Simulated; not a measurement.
## AlN: band edges against volume

How do the gap and the masses of AlN follow its volume? The cell was relaxed beforehand at this level; its volume lies 0.5 % under that of the starting entry.

Program: an electronic-structure code. Level of theory: DFT r2SCAN, scalar-relativistic, plane waves, PAW; PAW set soft_1. Results are calculated unless marked as measured.

The database entry behind the starting cell differs from later determinations by our own check (inner coordinate u about 0.002 short), so it need not match the best structure at ambient conditions.

## Step 1: Starting point

The structure is hexagonal, space group P6_3mc (No. 186). The conventional cell has a = 3.107 Å, b = 3.107 Å, c = 4.978 Å, α = 90.00°, β = 90.00°, γ = 120.00°. Nearest to Al lie 4 N at 1.89 to 1.90 Å. Nearest to N lie 4 Al at 1.89 to 1.90 Å. Farther neighbours and most contacts between anions are not listed.

## Step 2: Tighter thresholds

The runs that follow take small differences, which need a base closer to rest than an ordinary relaxation gives.

The input, input.yaml:

```yaml
crystal:
  lattice:
    - [3.1065979119, 0.0, 0.0]
    - [-1.553298956, 2.6903927111, 0.0]
    - [0.0, 0.0, 4.9776854881]
  atoms:
    - { symbol: Al, position: [0.3333333333, 0.6666666667, -0.0008294991] }
    - { symbol: Al, position: [0.6666666667, 0.3333333333, 0.4991705009] }
    - { symbol: "N", position: [0.3333333333, 0.6666666667, 0.3808294991] }
    - { symbol: "N", position: [0.6666666667, 0.3333333333, 0.8808294991] }
kpoints:
  mp_grid: { grid: [6, 6, 4] }
hamiltonian:
  xc: r2scan
  pseudopotentials: { kind: paw, paw: { folder: soft_1 } }
scf:
  occupations: { method: fixed }
output:
  forces: true
  stress: true
  eigenvalues: true
basis:
  ecutwfc: 600.0
relax:
  adjacent_minimum: "off"
  f_tol: 0.001
  max_steps: 60
  cell: { stress_tol: 0.01 }
```

Started as:

```bash
$ dft run input.yaml --threads 4 --pin off --max-ram 9216MiB --backend cpu --events-out ev --progress --plain --runs-dir out
```

Numbers of over 12 decimals in the logs are rounded to 6 here.

Output:

```text
Engine: dft, x86_64-unknown-linux-gnu
Pseudopotentials: kind: paw
Pseudopotential: Al, paw, valence charge 3, recommended cutoff 500 eV (meta_gga), soft_1/Al.paw
Pseudopotential: N, paw, valence charge 5, recommended cutoff 500 eV (meta_gga), soft_1/N.paw
Functional definition: r2SCAN
  parameter k0 = 0.174
  parameter k1 = 0.065
  parameter a1 = 4.9479
[...]
cell:  # Å, volume = 41.6033 Å³
    - [3.106598, 2.886752749324592e-11, 0.0]
    - [-1.553299, 2.690393, 0.0]
    - [0.0, 0.0, 4.9776854881]
  atoms:
    - { symbol: Al, position: [0.333333, 0.666667, -0.000829499] }
    - { symbol: Al, position: [0.666667, 0.333333, 0.499171] }
    - { symbol: N, position: [0.333333, 0.666667, 0.380829] }
    - { symbol: N, position: [0.666667, 0.333333, 0.880829] }
[key lines of the parts left out:]
SCF converged after 4 iterations
Free energy (F): -1856.974913 eV
Fermi energy:    6.925445 eV
P = ⅓ Tr σ = -0.0024 GPa (-0.024 kbar)
```

The job ended after 16 s (4 threads of Intel Xeon at 2.50GHz (Skylake/Cascade Lake), shared host; peak memory 0.45 GiB).

Little changed from the start: no atom moved by 0.005 Å and no cell edge by 0.1 %.

A gap read on the k-mesh alone can miss the band edges.

Numbers from this step:

| Property | Result |
| --- | --- |
| free energy | -1856.9749 eV |
| pressure | -0.002446 GPa |
| energy per atom | -464.2437 eV |
| volume per atom | 10.40 Å³/atom |
| VBM k | 0, 0, 0 |
| CBM k | 0, 0, 0 |
| gap on the ground-state mesh | 4.872 eV |
| direct gap on the ground-state mesh | 4.872 eV |

## Step 3: Cell, V/V0 = 1

Only what the input leaves free is relaxed, among it some of the cell's degrees of freedom.

The unstrained member of the series.

input.yaml: that of step 2 with these lines changed.

```diff
@@ -16,3 +16,3 @@
 scf:
-  occupations: { method: fixed }
+  occupations: { method: gaussian, width: 0.02 }
 output:
@@ -27,2 +27,2 @@
   max_steps: 60
-  cell: { stress_tol: 0.01 }
+  cell: { stress_tol: 0.02, fix: [volume] }
```

Output:

```text
[...]
Crystal: 4 atoms, lattice volume = 41.603 Å³
Basis set: ecut = 600 eV, 1387 PW (Γ), exchange–correlation on 100×100×160 points (64 copies of the dense FFT grid, shifted against one another)
Bands: 12, of which v1, the nominal top of the filled ones, is band 8 counted from 1 (7 counted from 0)
Symmetry: 12 space group operations
[...]
--- Relaxed structure (1 steps of the walk, 1 accepted, 1 SCFs on fresh bases) ---
[...]
cell:  # Å, volume = 41.6033 Å³
    - [3.106598, 2.886752749324592e-11, 0.0]
    - [-1.553299, 2.690393, 0.0]
    - [0.0, 0.0, 4.9776854881]
  atoms:
    - { symbol: Al, position: [0.333333, 0.666667, -0.000829499] }
    - { symbol: Al, position: [0.666667, 0.333333, 0.499171] }
    - { symbol: N, position: [0.333333, 0.666667, 0.380829] }
    - { symbol: N, position: [0.666667, 0.333333, 0.880829] }
[key lines of the parts left out:]
SCF converged after 4 iterations
Free energy (F): -1856.974913 eV
Fermi energy:    9.361689 eV
P = ⅓ Tr σ = -0.0024 GPa (-0.024 kbar)
```

It took 18 s on 4 threads; peak memory 0.45 GiB; 18 s of CPU time.

Little changed from the start: no atom moved by 0.005 Å and no cell edge by 0.1 %.

The pressure is 0.00 GPa.

## Step 4: Band edges, V/V0 = 1

The curvature is taken from levels at small steps around each extremum, in 13 directions and at two step lengths.

input.yaml, the sections that differ from step 3:

```yaml
scf:
  occupations: { method: gaussian, width: 0.01 }
  n_extra_bands: 10
output:
  eigenvalues: true
  eigenstates:
    kpoints:
      - [0.0, 0.0, 0.0]
      - [0.003955443, -0.001977722, 0.0]
      - [0.0, 0.003425514, 0.0]
      - [0.0, 0.0, 0.006337786]
      - [0.002796921, 0.001023744, 0.0]
      - [0.002796921, -0.003820665, 0.0]
      - [0.002796921, -0.00139846, 0.004481491]
      - [0.002796921, -0.00139846, -0.004481491]
      [... 204 more points cut here ...]
checkpoint:
  read: start.run
  write: ck
  compress: false
  write_wavefunctions: false
  write_every: 100000
# crystal, kpoints, hamiltonian, basis: as in step 3
# relax: removed
```

Output:

```text
[...]
Crystal: 4 atoms, lattice volume = 41.603 Å³
Basis set: ecut = 600 eV, 1387 PW (Γ), exchange–correlation on 100×100×160 points (64 copies of the dense FFT grid, shifted against one another)
Bands: 18, of which v1, the nominal top of the filled ones, is band 8 counted from 1 (7 counted from 0)
Symmetry: 12 space group operations
[...]
k-points: 21 of 144 (time reversal used)
[...]
--- Band table (eV; the first three rows and the last of 21) ---
  k-point 0: bands = [... 4 lower, 6.0377, 6.7000, 6.7000, 6.9254, 11.7979, 14.4463, 18.5289, 18.9672, ... 6 higher]
  k-point 1: bands = [... 4 lower, 6.1299, 6.1299, 6.5982, 6.5982, 12.7711, 14.5453, 18.1794, 18.9238, ... 6 higher]
  k-point 2: bands = [... 4 lower, 6.3592, 6.3592, 6.3592, 6.3592, 14.1518, 14.1518, 18.2412, 18.2412, ... 6 higher]
  k-point 20: bands = [... 4 lower, 3.0024, 3.0024, 6.1119, 6.1119, 15.0708, 15.0708, 15.5614, 15.5614, ... 6 higher]
[key lines of the parts left out:]
SCF converged after 2 iterations
Free energy (F): -1856.974913 eV
Fermi energy:    9.361689 eV
```

Wall time 19 s (4 threads); peak memory 0.46 GiB; 42 s of CPU time.

Principal masses from central differences at 0.008 and 0.03 1/Å; none where several bands meet, where no mass tensor could be fitted or where the gap at the point is too small for a parabola. Band extrema:

```
      band          point      k1      k2      k3  valleys in the zone  degeneracy  E - E_VBM (eV)  direct gap there (eV)  m1 (m_e)  m2 (m_e)  m3 (m_e)  DOS mass of one valley (m_e)  conductivity mass (m_e)  non-parabolicity (1/eV)
conduction              Γ       0       0       0                    1           1           4.872                  4.872     0.297     0.309     0.309                         0.305                    0.305                        -
conduction  (0,-0.5,0.33)       0    -0.5  0.3326                    6           1           5.628                  6.735     0.404     0.447     0.789                         0.522                    0.502                        -
conduction              K  0.3333  0.3333       0                    2           1           5.686                  8.097     0.391     0.644     0.644                         0.546                     0.53                        -
   valence              Γ       0       0       0                    1           1               0                  4.872     0.252      4.53      4.53                          1.73                     0.68                        -
```

The gap is 4.872 eV.

## Step 5: Cell, V/V0 = 0.98

The volume is imposed; shape and ions relax where symmetry leaves them free.

The cell differs from the one that the last finished run ended in (a 3.107 → 3.086 Å, b 3.107 → 3.086 Å, c 4.978 → 4.944 Å).

The input, input.yaml:

```yaml
crystal:
  lattice:
    - [3.0857476333, 0.0, 0.0]
    - [-1.5428738167, 2.6723358401, 0.0]
    - [0.0, 0.0, 4.9442771963]
  atoms:
    - { symbol: Al, position: [0.3333333333, 0.6666666667, -0.0008294991] }
    - { symbol: Al, position: [0.6666666667, 0.3333333333, 0.4991705009] }
    - { symbol: "N", position: [0.3333333333, 0.6666666667, 0.3808294991] }
    - { symbol: "N", position: [0.6666666667, 0.3333333333, 0.8808294991] }
kpoints:
  mp_grid: { grid: [6, 6, 4] }
hamiltonian:
  xc: r2scan
  pseudopotentials: { kind: paw, paw: { folder: soft_1 } }
scf:
  occupations: { method: gaussian, width: 0.02 }
output:
  forces: true
  stress: true
  eigenvalues: true
basis:
  ecutwfc: 600.0
relax:
  adjacent_minimum: "off"
  f_tol: 0.001
  max_steps: 60
  cell: { stress_tol: 0.02, fix: [volume] }
```

Output:

```text
[...]
Crystal: 4 atoms, lattice volume = 40.771 Å³
Basis set: ecut = 600 eV, 1387 PW (Γ), exchange–correlation on 100×100×160 points (64 copies of the dense FFT grid, shifted against one another)
Bands: 12, of which v1, the nominal top of the filled ones, is band 8 counted from 1 (7 counted from 0)
Symmetry: 12 space group operations
[...]
--- Relaxed structure (4 steps of the walk, 4 accepted, 1 SCFs on fresh bases) ---
[...]
cell:  # Å, volume = 40.7713 Å³
    - [3.087144, 2.888055069336566e-11, 0]
    - [-1.543572, 2.673545, 0]
    - [0, 0, 4.939806]
  atoms:
    - { symbol: Al, position: [0.333333, 0.666667, -0.00102342] }
    - { symbol: Al, position: [0.666667, 0.333333, 0.498977] }
    - { symbol: N, position: [0.333333, 0.666667, 0.381023] }
    - { symbol: N, position: [0.666667, 0.333333, 0.881023] }
[key lines of the parts left out:]
SCF converged after 4 iterations
Free energy (F): -1856.963647 eV
Fermi energy:    9.676713 eV
P = ⅓ Tr σ = 4.4078 GPa (44.078 kbar)
```

Run time: 37 s. Hardware: 4 threads; peak memory 0.46 GiB.

Little changed from the start: no atom moved by 0.005 Å and no cell edge by 0.1 %.

The pressure is 4.41 GPa.

## Step 6: Band edges, V/V0 = 0.98

The input, input.yaml:

```yaml
crystal:
  lattice:
    - [3.0871438826, 0.0, 0.0]
    - [-1.5435719413, 2.6735450274, 0.0]
    - [0.0, 0.0, 4.9398058256]
  atoms:
    - { symbol: Al, position: [0.3333333333, 0.6666666667, -0.0010234172] }
    - { symbol: Al, position: [0.6666666667, 0.3333333333, 0.4989765828] }
    - { symbol: "N", position: [0.3333333333, 0.6666666667, 0.3810234172] }
    - { symbol: "N", position: [0.6666666667, 0.3333333333, 0.8810234172] }
kpoints:
  mp_grid: { grid: [6, 6, 4] }
hamiltonian:
  xc: r2scan
  pseudopotentials: { kind: paw, paw: { folder: soft_1 } }
scf:
  occupations: { method: gaussian, width: 0.01 }
  n_extra_bands: 10
output:
  eigenvalues: true
  eigenstates:
    kpoints:
      - [0.0, 0.0, 0.0]
      - [0.003930674, -0.001965337, 0.0]
      - [0.0, 0.003404063, 0.0]
      - [0.0, 0.0, 0.006289556]
      - [0.002779406, 0.001017333, 0.0]
      - [0.002779406, -0.003796739, 0.0]
      - [0.002779406, -0.001389703, 0.004447388]
      - [0.002779406, -0.001389703, -0.004447388]
      [... 98 more points cut here ...]
basis:
  ecutwfc: 600.0
checkpoint:
  read: start.run
  write: ck
  compress: false
  write_wavefunctions: false
  write_every: 100000
```

Output:

```text
[...]
Crystal: 4 atoms, lattice volume = 40.771 Å³
Basis set: ecut = 600 eV, 1387 PW (Γ), exchange–correlation on 100×100×160 points (64 copies of the dense FFT grid, shifted against one another)
Bands: 18, of which v1, the nominal top of the filled ones, is band 8 counted from 1 (7 counted from 0)
Symmetry: 12 space group operations
[...]
k-points: 21 of 144 (time reversal used)
[...]
--- Band table (eV; the first three rows and the last of 21) ---
  k-point 0: bands = [... 4 lower, 6.2350, 6.9056, 6.9056, 7.1516, 12.2018, 14.8354, 18.9308, 19.3200, ... 6 higher]
  k-point 1: bands = [... 4 lower, 6.3283, 6.3283, 6.8025, 6.8025, 13.1691, 14.9392, 18.5762, 19.2734, ... 6 higher]
  k-point 2: bands = [... 4 lower, 6.5605, 6.5605, 6.5605, 6.5605, 14.5501, 14.5501, 18.6395, 18.6395, ... 6 higher]
  k-point 20: bands = [... 4 lower, 3.1430, 3.1430, 6.3304, 6.3304, 15.3680, 15.3680, 15.9081, 15.9081, ... 6 higher]
[key lines of the parts left out:]
SCF converged after 2 iterations
Free energy (F): -1856.963647 eV
Fermi energy:    9.676713 eV
```

The job ended after 13 s (4 threads; peak memory 0.41 GiB; 26 s of CPU time).

Principal masses from central differences at 0.008 and 0.03 1/Å; none where several bands meet, where no mass tensor could be fitted or where the gap at the point is too small for a parabola. Band extrema:

```
      band  point  k1  k2  k3  valleys in the zone  degeneracy  E - E_VBM (eV)  direct gap there (eV)  m1 (m_e)  m2 (m_e)  m3 (m_e)  DOS mass of one valley (m_e)  conductivity mass (m_e)  non-parabolicity (1/eV)
conduction      Γ   0   0   0                    1           1            5.05                   5.05     0.305     0.316     0.316                         0.312                    0.312                        -
   valence      Γ   0   0   0                    1           1               0                   5.05     0.256      4.44      4.44                          1.72                    0.689                        -
```

The gap is 5.050 eV, +178 meV against the first member of the series.

## Step 7: Cell, V/V0 = 1.02

The cell differs from the one that the last finished run ended in (a 3.087 → 3.127 Å, b 3.087 → 3.127 Å, c 4.940 → 5.011 Å).

The input, input.yaml:

```yaml
crystal:
  lattice:
    - [3.1271720076, 0.0, 0.0]
    - [-1.5635860038, 2.7082104006, 0.0]
    - [0.0, 0.0, 5.0106512534]
  atoms:
    - { symbol: Al, position: [0.3333333333, 0.6666666667, -0.0008294991] }
    - { symbol: Al, position: [0.6666666667, 0.3333333333, 0.4991705009] }
    - { symbol: "N", position: [0.3333333333, 0.6666666667, 0.3808294991] }
    - { symbol: "N", position: [0.6666666667, 0.3333333333, 0.8808294991] }
kpoints:
  mp_grid: { grid: [6, 6, 4] }
hamiltonian:
  xc: r2scan
  pseudopotentials: { kind: paw, paw: { folder: soft_1 } }
scf:
  occupations: { method: gaussian, width: 0.02 }
output:
  forces: true
  stress: true
  eigenvalues: true
basis:
  ecutwfc: 600.0
relax:
  adjacent_minimum: "off"
  f_tol: 0.001
  max_steps: 60
  cell: { stress_tol: 0.02, fix: [volume] }
```

Output:

```text
[...]
Crystal: 4 atoms, lattice volume = 42.435 Å³
Basis set: ecut = 600 eV, 1413 PW (Γ), exchange–correlation on 100×100×180 points (64 copies of the dense FFT grid, shifted against one another)
Bands: 12, of which v1, the nominal top of the filled ones, is band 8 counted from 1 (7 counted from 0)
Symmetry: 12 space group operations
[...]
--- Relaxed structure (4 steps of the walk, 4 accepted, 1 SCFs on fresh bases) ---
[...]
cell:  # Å, volume = 42.4354 Å³
    - [3.125917, 0, 0]
    - [-1.562958, 2.707123, 0]
    - [0, 0, 5.014676]
  atoms:
    - { symbol: Al, position: [0.333333, 0.666667, -0.000662654] }
    - { symbol: Al, position: [0.666667, 0.333333, 0.499337] }
    - { symbol: N, position: [0.333333, 0.666667, 0.380663] }
    - { symbol: N, position: [0.666667, 0.333333, 0.880663] }
[key lines of the parts left out:]
SCF converged after 4 iterations
Free energy (F): -1856.964328 eV
Fermi energy:    9.058415 eV
P = ⅓ Tr σ = -4.0090 GPa (-40.090 kbar)
```

Run time: 41 s. Hardware: 4 threads; peak memory 0.47 GiB.

Little changed from the start: no atom moved by 0.005 Å and no cell edge by 0.1 %.

The pressure is -4.01 GPa.

## Step 8: Band edges, V/V0 = 1.02

The input, input.yaml:

```yaml
crystal:
  lattice:
    - [3.125916853, 0.0, 0.0]
    - [-1.5629584265, 2.7071234048, 0.0]
    - [0.0, 0.0, 5.0146759315]
  atoms:
    - { symbol: Al, position: [0.3333333333, 0.6666666667, -0.0006626541] }
    - { symbol: Al, position: [0.6666666667, 0.3333333333, 0.4993373459] }
    - { symbol: "N", position: [0.3333333333, 0.6666666667, 0.3806626541] }
    - { symbol: "N", position: [0.6666666667, 0.3333333333, 0.8806626541] }
kpoints:
  mp_grid: { grid: [6, 6, 4] }
hamiltonian:
  xc: r2scan
  pseudopotentials: { kind: paw, paw: { folder: soft_1 } }
scf:
  occupations: { method: gaussian, width: 0.01 }
  n_extra_bands: 10
output:
  eigenvalues: true
  eigenstates:
    kpoints:
      - [0.0, 0.0, 0.0]
      - [0.003980041, -0.00199002, 0.0]
      - [0.0, 0.003446817, 0.0]
      - [0.0, 0.0, 0.006384884]
      - [0.002814314, 0.00103011, 0.0]
      - [0.002814314, -0.003844424, 0.0]
      - [0.002814314, -0.001407157, 0.004514795]
      - [0.002814314, -0.001407157, -0.004514795]
      [... 98 more points cut here ...]
basis:
  ecutwfc: 600.0
checkpoint:
  read: start.run
  write: ck
  compress: false
  write_wavefunctions: false
  write_every: 100000
```

Output:

```text
[...]
Crystal: 4 atoms, lattice volume = 42.435 Å³
Basis set: ecut = 600 eV, 1413 PW (Γ), exchange–correlation on 100×100×180 points (64 copies of the dense FFT grid, shifted against one another)
Bands: 18, of which v1, the nominal top of the filled ones, is band 8 counted from 1 (7 counted from 0)
Symmetry: 12 space group operations
[...]
k-points: 21 of 144 (time reversal used)
[...]
--- Band table (eV; the first three rows and the last of 21) ---
  k-point 0: bands = [... 4 lower, 5.8470, 6.5013, 6.5013, 6.7089, 11.4080, 14.0691, 18.1419, 18.6237, ... 6 higher]
  k-point 1: bands = [... 4 lower, 5.9381, 5.9381, 6.4007, 6.4007, 12.3869, 14.1636, 17.7971, 18.5836, ... 6 higher]
  k-point 2: bands = [... 4 lower, 6.1646, 6.1646, 6.1646, 6.1646, 13.7666, 13.7666, 17.8572, 17.8572, ... 6 higher]
  k-point 20: bands = [... 4 lower, 2.8672, 2.8672, 5.9026, 5.9026, 14.7844, 14.7844, 15.2257, 15.2257, ... 6 higher]
[key lines of the parts left out:]
SCF converged after 2 iterations
Free energy (F): -1856.964328 eV
Fermi energy:    9.058415 eV
```

Run time: 11 s. Hardware: 4 threads; peak memory 0.43 GiB; 30 s of CPU time.

Principal masses from central differences at 0.008 and 0.03 1/Å; none where several bands meet, where no mass tensor could be fitted or where the gap at the point is too small for a parabola. Band extrema:

```
      band  point  k1  k2  k3  valleys in the zone  degeneracy  E - E_VBM (eV)  direct gap there (eV)  m1 (m_e)  m2 (m_e)  m3 (m_e)  DOS mass of one valley (m_e)  conductivity mass (m_e)  non-parabolicity (1/eV)
conduction      Γ   0   0   0                    1           1           4.699                  4.699     0.289     0.302     0.302                         0.297                    0.297                        -
   valence      Γ   0   0   0                    1           1               0                  4.699     0.248      4.63      4.63                          1.75                    0.671                        -
```

The gap is 4.699 eV, -173 meV against the first member of the series.

[end of part 1 of 3]

[Launcher and loader lines and one remark on files are left out of these logs.]

[Logs are printed without paths, hosts, clocks, repeated set-up lines and the standing remarks that a program may print on its own settings, such as how far it seeks lower states.]

[Hosts, paths, dates, database ids (printed as entryN), source tags and the programs' standing remarks are cut or masked in the printed files.]
